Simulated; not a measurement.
# Pt_Th (0) in a 80-atom cell of ThBr4 (I4_1/amd), part 2 of 2

Wanted: the geometry of Pt_Th at charge 0 in ThBr4 (I4_1/amd), and the states that it brings. We take a cell of 80 host atoms with 1 Th taken out and 1 Pt put in.

Plane-wave PAW DFT, PBEsol; relaxation and single points of a defect supercell.

So far: The starting structure; Geometry, PBEsol.

**3. Levels and charges at this geometry**

Level of this step: plane-wave PAW DFT, PBEsol; single point of a supercell; PAW set soft_1.

The energy is taken again at one point at (¼, ¼, ¼), on the same structure. This run also reports how far each state near the gap is spread.

The sampling is now one point at (¼, ¼, ¼).

File q0.semi/input.yaml:

```yaml
crystal:
  checkpoint: "../q0.relax.run"
  host: checkpoint
basis:
  ecutwfc: 420
  xc_grid: 2
hamiltonian:
  xc: pbesol
  pseudopotentials: { kind: paw, paw: { folder: soft_1 }, xc_functional: pbe }
kpoints:
  mp_grid: { grid: [1, 1, 1], shift: [0.25, 0.25, 0.25] }
scf:
  occupations: { method: fermi_dirac, width: 0.01 }
  max_iter: 60
output:
  forces: true
  charged_corrections:
    epsilon: [4.85, 4.85, 4.38]
    static_epsilon: [12.45, 12.45, 7.43]
    defect_position: [0.5, 0.5, 0.5]
  eigenvalues: true
  eigenstates: { localisation: true }
  populations: true
checkpoint:
  read: "../q0.relax.run"
  write: "../q0.semi.run"
  compress: false
  write_wavefunctions: false
  write_every: 100000
```

Run with:

```sh
$ dft run input.yaml --threads 4 --pin off --max-ram 17899MiB --backend cpu --events-out ev --progress --plain --runs-dir out
```

Numbers of over 12 decimals in the logs are rounded to 6 here.

Log:

```text
[...]
crystal.checkpoint: the structure is that of <dir>, a `relax` run, at its step 15: its result, under pbesol at a charge of 0 e; 80 atoms read, 0 with a starting moment; crystal.structure_sha256 for this input is
Th: projections on atomic orbitals take those of the free atom [Xe 4f14 5d10] 5f0 6s2 6p6 6d2 7s2, of charge +0.00 (hamiltonian.pseudopotentials.projection_atoms); [...]
[...]
Crystal: 80 atoms, lattice volume = 2517.505 Å³
Basis set: ecut = 420 eV, 49135 PW (Γ), exchange–correlation on 200×200×200 points (8 copies of the dense FFT grid, shifted against one another)
Bands: 403, of which v1, the nominal top of the filled ones, is band 323 counted from 1 (322 counted from 0)
Symmetry: 1 space group operations
[...]
k-points: 1
[...]
Stability of the state it starts from, as read at its close in the unpolarized treatment: not read negative (Ritz values of 1 − χ₀K, real part plus size of imaginary part, from 1.0 to 1.2, by its mixing steps under no symmetry)
[...]
iter 1 solved again at ethr=1.31e-6 eV; its pass at ethr=3.10e-3 eV (dr2=8.49e-3 eV) is discarded
[...]
SCF iter   7: F=-383574.505903 eV  HF=-383574.505903 eV  |F-HF|=2.57e-8  |Δ(HF+E_count)|=   4.96e-7  Δρ=1.15e-6  dr2=7.53e-8  ethr=1.55e-11  ⟨swp⟩=10.0  Hψ=1731  notcnv=0
SCF 1 converged in 7 iterations: F = -383574.505903 eV  dr2 = 7.53e-8
[...]
SCF converged after 7 iterations
Free energy (F): -383574.505903 eV
[...]
Internal energy: -383574.505903 eV  (E = F + TS)
E sigma→0 (E₀):  -383574.505903 eV
Fermi energy:    5.125567 eV
[...]
--- Forces (eV/Å), atoms counted from 1 ---
  atom   1  Th    -0.00370195    -0.00403501    -0.00275039
  atom   2  Th    -0.02435440    -0.00085111     0.01207340
  [... 6 atoms left out ...]
  atom   9  Br    -0.01484628    -0.10569057    -0.00723396
  atom  10  Br     0.01074198     0.00602524     0.00807500
  [... 3 atoms left out ...]
  atom  14  Br     0.01724370    -0.01203988    -0.01850758
  [... 16 atoms left out ...]
  atom  31  Th    -0.03808489     0.00047889     0.01354355
  [... 16 atoms left out ...]
  atom  48  Br    -0.10675109    -0.01500180     0.00697308
  [... 4 atoms left out ...]
  atom  53  Br    -0.01060292     0.07870590     0.02317951
  [... 13 atoms left out ...]
  atom  67  Br     0.00644684     0.01163120    -0.00961169
  [... 4 atoms left out ...]
  atom  72  Pt     0.01830998     0.02000470     0.00051333
  [... 2 atoms left out ...]
  atom  75  Br     0.07873226    -0.01117994    -0.02359282
  atom  76  Br    -0.01027959     0.01509343     0.01729550
  [... 4 atoms left out ...]
  max |Σ_I F_I| component: 1.18e-5 eV/Å
--- Band table (eV) ---
[...]
--- Löwdin populations: 80 sites ---
  site symbol       q [e]
     0     Th     11.5177
     1     Th     11.4855
  [... 6 atoms left out ...]
     8     Br      7.1658
     9     Br      7.1376
  [... 3 atoms left out ...]
    13     Br      7.0930
  [... 16 atoms left out ...]
    30     Th     11.4583
  [... 16 atoms left out ...]
    47     Br      7.1659
  [... 4 atoms left out ...]
    52     Br      7.0464
  [... 13 atoms left out ...]
    66     Br      7.1377
  [... 4 atoms left out ...]
    71     Pt     17.2927
  [... 2 atoms left out ...]
    74     Br      7.0467
    75     Br      7.0930
  [... 4 atoms left out ...]
  spilling = 0.003321 (of n_electrons = 646.000000)
```

It took 90 s on 4 threads of Arm Neoverse V2, shared host; peak memory 5 GiB; 5.9 min of CPU time.

Reading the cycles: dr2 is the Hartree energy of the density residual (eV), the measure of convergence; HF is the Harris–Foulkes estimate of the energy, which meets the free energy F at convergence.

Under PBEsol at one point at (¼, ¼, ¼) the largest force component on this structure is 0.11 eV/Å, so it isn't at rest in these settings.

From eigenstates.tsv, first k-point; energies on the run's zero. The participation number counts the atoms that a state is spread over, of 80; bands count from 0.

| spin | band | energy (eV) | occupation | participation | largest share on | share |
| --- | --- | --- | --- | --- | --- | --- |
| both | 317 | 4.232 | 2.00 | 48.3 | Br46 | 0.04 |
| both | 318 | 4.268 | 2.00 | 13.7 | Br10 | 0.13 |
| both | 319 | 4.288 | 2.00 | 24.6 | Br67 | 0.10 |
| both | 320 | 4.308 | 2.00 | 23.5 | Br67 | 0.11 |
| both | 321 | 4.510 | 2.00 | 7.9 | Br67 | 0.22 |
| both | 322 | 4.551 | 2.00 | 8.5 | Br10 | 0.21 |
| both | 323 | 5.700 | 0.00 | 5.1 | Pt72 | 0.34 |
| both | 324 | 5.788 | 0.00 | 5.6 | Pt72 | 0.33 |
| both | 325 | 7.421 | 0.00 | 8.8 | Th31 | 0.22 |
| both | 326 | 7.454 | 0.00 | 14.4 | Th32 | 0.12 |
| both | 327 | 7.463 | 0.00 | 13.9 | Th22 | 0.11 |

Under PBEsol at one point at (¼, ¼, ¼), the highest filled state is spread over 8 of 80 atoms, and the lowest empty one, 1.15 eV above it, is spread over 5 of 80 atoms.

Valence electrons by atom (Löwdin), nearest atoms first, with the excess over far atoms of the same element, which can also hold differences between inequivalent host sites (the log counts sites from 0):

| atom | distance from the centre (Å) | electrons | excess |
| --- | --- | --- | --- |
| Pt72 | 0.46 | 17.293 | - |
| Br9 | 2.22 | 7.166 | 0.072 |
| Br48 | 2.23 | 7.166 | 0.072 |
| Br14 | 2.63 | 7.093 | -0.001 |
| Br76 | 2.63 | 7.093 | -0.001 |
| Br75 | 2.80 | 7.047 | -0.047 |
| Br53 | 2.80 | 7.046 | -0.048 |
| Br67 | 4.03 | 7.138 | 0.044 |

From the caveats of place-levels on the PBEsol run of this state at one point at (¼, ¼, ¼), each cut to its opening words:

- charge 0: its alignment with the host at atomic sites is doubtful: the mean over the far sites moves by +0.0626 eV from their farther parts to their nearer, more than [...]
- charge 0: its displacements don't fall off away from the defect: farther atoms stand 0.043 Å off the host's places

**4. Results**

| Quantity | Value |
| --- | --- |
| charge | 0 |
| total moment | none, the run has no spin polarisation |
| energy gained in the first finished relaxation of this state as set up | 3.05 eV, from the randomly displaced start |
| largest displacement from the ideal sites | 1.02 Å |
| neighbours of Pt72 | Br 2.47, Br 2.47, Br 2.52, Br 2.52, Br 2.54, Br 2.54 Å |
| move of Pt72 off its site | 0.47 Å |
| highest filled state at the first k-point | spread over 8 of 80 atoms |
| lowest empty state at the first k-point | 1.15 eV above it, spread over 5 of 80 atoms |

At charge 0 the cell relaxes by 3.05 eV from its start (a figure that depends in part on that start) in its first finished relaxation; after the last one (PBEsol) atoms stand up to 1.02 Å from the ideal sites; at the first k-point the highest filled state is spread over 8 of 80 atoms and the lowest empty one lies 1.15 eV above it. place-levels (PBEsol) holds charge 0 at 0 μB (lowest) and 2 μB (0.82 eV over the lowest), and puts (0/−1) at 0.98 eV above the valence top, with a gap of 2.91 eV. The energy fell by 3.051 eV from the randomly displaced start; against the sites as typed, Br67 ends farthest off, by 1.02 Å, once the mean shift is taken out. Keep in mind: one k-point off the zone centre stands for the whole zone; PBEsol makes the gap too small and tends to spread out bound carriers; spin–orbit coupling, which can matter with heavy atoms, is left out; force components of up to 0.11 eV/Å remain in a run at the final settings.

[Logs are printed without paths, hosts, clocks, repeated set-up lines and the standing remarks that a program may print on its own settings, such as how far it seeks lower states.]

[Hosts, paths, dates, database ids (printed as entryN), source tags and the programs' standing remarks are cut or masked in the printed files.]

[A defect's name tells the site on which it was built; relaxed atoms can leave that site.]

[For some hosts the program warned that the k-mesh of the response run may be too coarse for force constants and the static dielectric constant; such warnings are not shown here.]
